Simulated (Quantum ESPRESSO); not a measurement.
## NbTe2: magnetism against a distortion at fixed volume

Aim: follow moments and order energies of NbTe2 with a distortion at fixed volume.

Main program and level: Quantum ESPRESSO 7.5; PBE with U = 1.5 eV on Nb d (ortho-atomic projectors); plane waves with GBRV 1.5 PBE potentials, no spin-orbit coupling.

### 1. Starting point

The structure is trigonal, space group P-3m1 (No. 164). The conventional cell has a = 3.720 Å, b = 3.720 Å, c = 7.148 Å, α = 90.00°, β = 90.00°, γ = 120.00°. Nearest to Nb lie 6 Te at 2.81 Å. Te has 3 Nb at 2.81 Å nearest. Farther neighbours and most contacts between anions are not listed.

The cell comes from Materials Project 2023-11-01, a database of computed structures, and need not be the stable phase.

### 2. Factor along z 0.92, ferro +

Lengths along Cartesian z scale by the factor and those normal to it by its inverse root. Atoms keep their fractional places. Seeded atoms are those given a starting moment.

pw.in reads:

```
&CONTROL
  calculation = 'scf'
  prefix = 'pwscf'
  outdir = './tmp'
  pseudo_dir = './pseudo'
  disk_io = 'nowf'
  tprnfor = .true.
  tstress = .true.
/
&SYSTEM
  ibrav = 0
  nat = 3
  ntyp = 2
  ecutwfc = 40
  ecutrho = 280
  nbnd = 20
  occupations = 'smearing'
  smearing = 'fd'
  degauss = 0.00999582
  nspin = 2
  starting_magnetization(1) = 0.0769
  starting_magnetization(2) = 0
/
&ELECTRONS
  conv_thr = 6d-09
  electron_maxstep = 150
  mixing_beta = 0.3
  diago_david_ndim = 4
/
ATOMIC_SPECIES
Nb     92.9064 nb_pbe_v1.uspp.F.UPF
Te    127.6000 te_pbe_v1.uspp.F.UPF
CELL_PARAMETERS angstrom
   3.8788519376    0.0000000000    0.0000000000
  -1.9394259688    3.3591843154    0.0000000000
   0.0000000000    0.0000000000    6.5764051509
ATOMIC_POSITIONS crystal
Nb      0.0000000000    0.0000000000    0.0000000000
Te      0.6666666700    0.3333333300    0.7456322300
Te      0.3333333300    0.6666666700    0.2543677700
K_POINTS automatic
6 6 6 0 0 0
HUBBARD {ortho-atomic}
U Nb-4d 1.5000
```

On the command line:

```
$ OMP_NUM_THREADS=1 mpirun -n 2 pw.x -nk 2 -in pw.in > pw.out
```

What it wrote:

```text
Program PWSCF v.7.5 starts

     Message from routine setup:
     using ibrav=0 with symmetry is DISCOURAGED, use correct ibrav instead

     K-points division:     npool     =       2
     Subspace diagonalization in iterative solution of the eigenvalue problem:

     bravais-lattice index     =            0
     lattice parameter (alat)  =       7.3300  a.u.
     unit-cell volume          =     578.2587 (a.u.)^3
     number of atoms/cell      =            3
     number of atomic types    =            2
     number of electrons       =        25.00
     number of Kohn-Sham states=           20
     kinetic-energy cutoff     =      40.0000  Ry
     charge density cutoff     =     280.0000  Ry
     scf convergence threshold =      6.0E-09
     mixing beta               =       0.3000
     number of iterations used =            8  plain     mixing
     Exchange-correlation= SLA  PW   PBE  PBE
                           (   1   4   3   4   0   0   0)
     Hubbard projectors: ortho-atomic
     Hubbard parameters of DFT+U (Dudarev formulation) in eV:
     U(Nb-4d) =  1.5000

     Internal variables: lda_plus_u =T, lda_plus_u_kind = 0

     Internal variables: orbital_resolved =F, hub_pot_fix =F, apply_U = F

     celldm(1)=   7.329968  celldm(2)=   0.000000  celldm(3)=   0.000000
     celldm(4)=   0.000000  celldm(5)=   0.000000  celldm(6)=   0.000000

     crystal axes: (cart. coord. in units of alat)
               a(1) = (   1.000000   0.000000   0.000000 )
               a(2) = (  -0.500000   0.866025   0.000000 )
               a(3) = (   0.000000   0.000000   1.695451 )

     reciprocal axes: (cart. coord. in units 2 pi/alat)
               b(1) = (  1.000000  0.577350 -0.000000 )
               b(2) = (  0.000000  1.154701  0.000000 )
               b(3) = (  0.000000 -0.000000  0.589813 )

     PseudoPot. # 1 for Nb read from file:
     nb_pbe_v1.uspp.F.UPF
     Pseudo is Ultrasoft + core correction, Zval = 13.0

     PseudoPot. # 2 for Te read from file:
     te_pbe_v1.uspp.F.UPF
     Pseudo is Ultrasoft + core correction, Zval =  6.0

     atomic species   valence    mass     pseudopotential
     Nb               13.00    92.90640     Nb( 1.00)
     Te                6.00   127.60000     Te( 1.00)

     Starting magnetic structure
     atomic species   magnetization
     Nb              0.077
     Te              0.000

     12 Sym. Ops., with inversion, found

   Cartesian axes

     site n.     atom                  positions (alat units)
         1        Nb     tau(   1) = (   0.0000000   0.0000000   0.0000000  )
         2        Te     tau(   2) = (   0.5000000   0.2886751   1.2641832  )
         3        Te     tau(   3) = (  -0.0000000   0.5773503   0.4312682  )

     number of k points=    34  Fermi-Dirac smearing, width (Ry)=  0.0100
                       cart. coord. in units 2pi/alat
        k(    1) = (   0.0000000   0.0000000   0.0000000), wk =   0.0046296
        k(    2) = (   0.0000000   0.0000000   0.0983022), wk =   0.0092593
        k(    3) = (   0.0000000   0.0000000   0.1966045), wk =   0.0092593
        k(    4) = (   0.0000000   0.0000000  -0.2949067), wk =   0.0046296
        k(    5) = (   0.0000000   0.1924501   0.0000000), wk =   0.0277778
        [... 29 further k-points ...]

     Dense  grid:    45877 G-vectors     FFT dimensions: (  40,  40,  72)

     Smooth grid:    19737 G-vectors     FFT dimensions: (  30,  30,  54)

     Generating pointlists ...
     new r_m :   0.2973 (alat units)  2.1789 (a.u.) for type    1
     new r_m :   0.2973 (alat units)  2.1789 (a.u.) for type    2

     Initial potential from superposition of free atoms

     starting charge      24.9968, renormalised to      25.0000

     STARTING HUBBARD OCCUPATIONS:

     =================== HUBBARD OCCUPATIONS ===================
     ------------------------ ATOM    1 ------------------------
     Tr[ns(  1)] (up, down, total) =   4.00000  0.00000  4.00000
     Atomic magnetic moment for atom   1 =   4.00000
     [... lines left out ...]
     Number of occupied Hubbard levels =    4.0000

     Atomic wfc used for Hubbard projectors are orthogonalized

     Starting wfcs are   21 randomized atomic wfcs

     Self-consistent Calculation

     iteration #  1     ecut=    40.00 Ry     beta= 0.30
     Davidson diagonalization with overlap
     ethr =  1.00E-02,  avg # of iterations =  4.4

     =================== HUBBARD OCCUPATIONS ===================
     ------------------------ ATOM    1 ------------------------
     Tr[ns(  1)] (up, down, total) =   2.34495  1.17920  3.52415
     Atomic magnetic moment for atom   1 =   1.16575
     [... lines left out ...]
     Number of occupied Hubbard levels =    3.5241

     total energy              =    -170.80491771 Ry
     estimated scf accuracy    <       0.31518638 Ry

     total magnetization       =     0.89 Bohr mag/cell
     absolute magnetization    =     1.27 Bohr mag/cell

     iteration #  2     ecut=    40.00 Ry     beta= 0.30
     Davidson diagonalization with overlap
     ethr =  1.26E-03,  avg # of iterations =  2.0

     total energy              =    -170.85103934 Ry
     estimated scf accuracy    <       0.20045545 Ry

     total magnetization       =     0.76 Bohr mag/cell
     absolute magnetization    =     1.05 Bohr mag/cell

     [... further iterations left out ...]

     iteration # 14     ecut=    40.00 Ry     beta= 0.30
     Davidson diagonalization with overlap
     ethr =  4.02E-10,  avg # of iterations =  3.0

     total energy              =    -170.88015725 Ry
     estimated scf accuracy    <       0.00000013 Ry

     total magnetization       =     0.65 Bohr mag/cell
     absolute magnetization    =     0.91 Bohr mag/cell

     iteration # 15     ecut=    40.00 Ry     beta= 0.30
     Davidson diagonalization with overlap
     ethr =  4.02E-10,  avg # of iterations =  2.3

     Magnetic moment per site  (integrated on atomic sphere of radius R)
     atom   1 (R=0.297)  charge= 10.5617  magn=  0.5533
     atom   2 (R=0.297)  charge=  3.4374  magn= -0.0443
     atom   3 (R=0.297)  charge=  3.4374  magn= -0.0443

     End of self-consistent calculation

     =================== HUBBARD OCCUPATIONS ===================
     ------------------------ ATOM    1 ------------------------
     Tr[ns(  1)] (up, down, total) =   2.53572  1.74850  4.28422
     Atomic magnetic moment for atom   1 =   0.78722
     [... lines left out ...]
     Number of occupied Hubbard levels =    4.2842

     [... lines left out ...]
     the Fermi energy is     8.6718 ev

!    total energy              =    -170.88015761 Ry
     estimated scf accuracy    <          4.2E-09 Ry
     smearing contrib. (-TS)   =      -0.00742088 Ry
     internal energy E=F+TS    =    -170.87273673 Ry

     The total energy is F=E-TS. E is the sum of the following terms:
     one-electron contribution =     -67.71356910 Ry
     hartree contribution      =      42.46681644 Ry
     xc contribution           =     -47.31616791 Ry
     ewald contribution        =     -98.43820345 Ry
     Hubbard energy            =       0.12838730 Ry

     total magnetization       =     0.65 Bohr mag/cell
     absolute magnetization    =     0.91 Bohr mag/cell

     convergence has been achieved in  15 iterations

     Forces acting on atoms (cartesian axes, Ry/au):

     atom    1 type  1   force =     0.00000000    0.00000000    0.00000000
     atom    2 type  2   force =    -0.00000000   -0.00000000   -0.03406610
     atom    3 type  2   force =     0.00000000   -0.00000000    0.03406610

     Total force =     0.048177     Total SCF correction =     0.000074

     Computing stress (Cartesian axis) and pressure

          total   stress  (Ry/bohr**3)                   (kbar)     P=       19.39
  -0.00000117   0.00000000  -0.00000000           -0.17        0.00       -0.00
   0.00000000  -0.00000117  -0.00000000            0.00       -0.17       -0.00
  -0.00000000  -0.00000000   0.00039784           -0.00       -0.00       58.52

=------------------------------------------------------------------------------=
   JOB DONE.
=------------------------------------------------------------------------------=
```

The job ended after 41 s (2 MPI ranks of Arm Neoverse V2, shared host; peak memory 0.4 GiB; 82 s of CPU time).

Spin moment in the atom's sphere by atom:

```
atom  spin moment in the atom's sphere (μB)
 Nb1                                  0.553
 Te2                                 -0.044
 Te3                                 -0.044
```

Numbers from this step:

```yaml
smearing_term_ts: 0.1010 eV
pressure: 1.939 GPa
magnetization: 0.648 μB
absolute_magnetization: 0.906 μB
final_state: ferromagnetic
```

### 3. Factor along z 0.92, no spin polarisation

pw.in, as its differences from that of step 2:

```diff
@@ -19,5 +19,2 @@
   degauss = 0.00999582
-  nspin = 2
-  starting_magnetization(1) = 0.0769
-  starting_magnetization(2) = 0
 /
```

What it wrote:

```text
     [... lines left out ...]
Program PWSCF v.7.5 starts
     [... lines left out ...]
     number of atoms/cell      =            3
     [... lines left out ...]
     number of electrons       =        25.00
     number of Kohn-Sham states=           20
     kinetic-energy cutoff     =      40.0000  Ry
     charge density cutoff     =     280.0000  Ry
     scf convergence threshold =      6.0E-09
     [... lines left out ...]
     12 Sym. Ops., with inversion, found
     [... lines left out ...]
     number of k points=    34  Fermi-Dirac smearing, width (Ry)=  0.0100
     [... lines left out ...]
     iteration # 11     ecut=    40.00 Ry     beta= 0.30
     [... lines left out ...]
     Tr[ns(  1)] =   4.30529
     [... lines left out ...]
     the Fermi energy is     8.6649 ev
!    total energy              =    -170.87958838 Ry
     estimated scf accuracy    <          3.8E-09 Ry
     smearing contrib. (-TS)   =      -0.00931945 Ry
     [... lines left out ...]
     convergence has been achieved in  11 iterations
     [... lines left out ...]
     Total force =     0.047833     Total SCF correction =     0.000029
     [... lines left out ...]
          total   stress  (Ry/bohr**3)                   (kbar)     P=       13.85
     [... lines left out ...]
```

It took 17 s on 2 MPI ranks; peak memory 0.34 GiB; 34 s of CPU time.

Read from the output:

| Quantity | Value |
| --- | --- |
| smearing term TS | 0.1268 eV |
| pressure | 1.385 GPa |
| final state | non-magnetic (no spin polarisation) |

### 4. Factor along z 1.08, ferro +

pw.in, as its differences from that of step 3:

```diff
@@ -19,2 +19,5 @@
   degauss = 0.00999582
+  nspin = 2
+  starting_magnetization(1) = 0.0769
+  starting_magnetization(2) = 0
 /
@@ -30,5 +33,5 @@
 CELL_PARAMETERS angstrom
-   3.8788519376    0.0000000000    0.0000000000
-  -1.9394259688    3.3591843154    0.0000000000
-   0.0000000000    0.0000000000    6.5764051509
+   3.5800182295    0.0000000000    0.0000000000
+  -1.7900091148    3.1003867327    0.0000000000
+   0.0000000000    0.0000000000    7.7201277859
 ATOMIC_POSITIONS crystal
```

What it wrote:

```text
     [... lines left out ...]
Program PWSCF v.7.5 starts
     [... lines left out ...]
     number of atoms/cell      =            3
     [... lines left out ...]
     number of electrons       =        25.00
     number of Kohn-Sham states=           20
     kinetic-energy cutoff     =      40.0000  Ry
     charge density cutoff     =     280.0000  Ry
     scf convergence threshold =      6.0E-09
     [... lines left out ...]
     12 Sym. Ops., with inversion, found
     [... lines left out ...]
     number of k points=    34  Fermi-Dirac smearing, width (Ry)=  0.0100
     [... lines left out ...]
     iteration # 18     ecut=    40.00 Ry     beta= 0.30
     [... lines left out ...]
     Magnetic moment per site  (integrated on atomic sphere of radius R)
     atom   1 (R=0.329)  charge= 10.6630  magn=  0.0011
     atom   2 (R=0.329)  charge=  3.5520  magn= -0.0001
     atom   3 (R=0.329)  charge=  3.5520  magn= -0.0001
     [... lines left out ...]
     Tr[ns(  1)] (up, down, total) =   2.15908  2.15760  4.31668
     [... lines left out ...]
     the Fermi energy is     8.6532 ev
!    total energy              =    -170.88603898 Ry
     estimated scf accuracy    <          3.1E-09 Ry
     smearing contrib. (-TS)   =      -0.00973611 Ry
     [... lines left out ...]
     total magnetization       =     0.00 Bohr mag/cell
     absolute magnetization    =     0.00 Bohr mag/cell
     convergence has been achieved in  18 iterations
     [... lines left out ...]
     Total force =     0.033513     Total SCF correction =     0.000030
     [... lines left out ...]
          total   stress  (Ry/bohr**3)                   (kbar)     P=       -6.60
     [... lines left out ...]
```

It took 49 s on 2 MPI ranks; peak memory 0.42 GiB.

This step gave:

```
smearing term TS       : 0.1325 eV
pressure               : -0.6604 GPa
magnetization          : 0 μB
absolute magnetization : 0 μB
final state            : non-magnetic
largest moment         : 0 μB
```

(Part 1 of 2 ends here.)

[Logs and program files are shortened in this print: banners, set-up blocks, solver, clock and traceback lines can be left out without a mark of their own.]

[Logs are printed without paths, hosts, clocks, repeated set-up lines and the standing remarks that a program may print on its own settings, such as how far it seeks lower states.]

[Hosts, paths, dates, database ids (printed as entryN), source tags and the programs' standing remarks are cut or masked in the printed files.]

[Where a cell is said to come from a database of computed structures, the database is the Materials Project.]
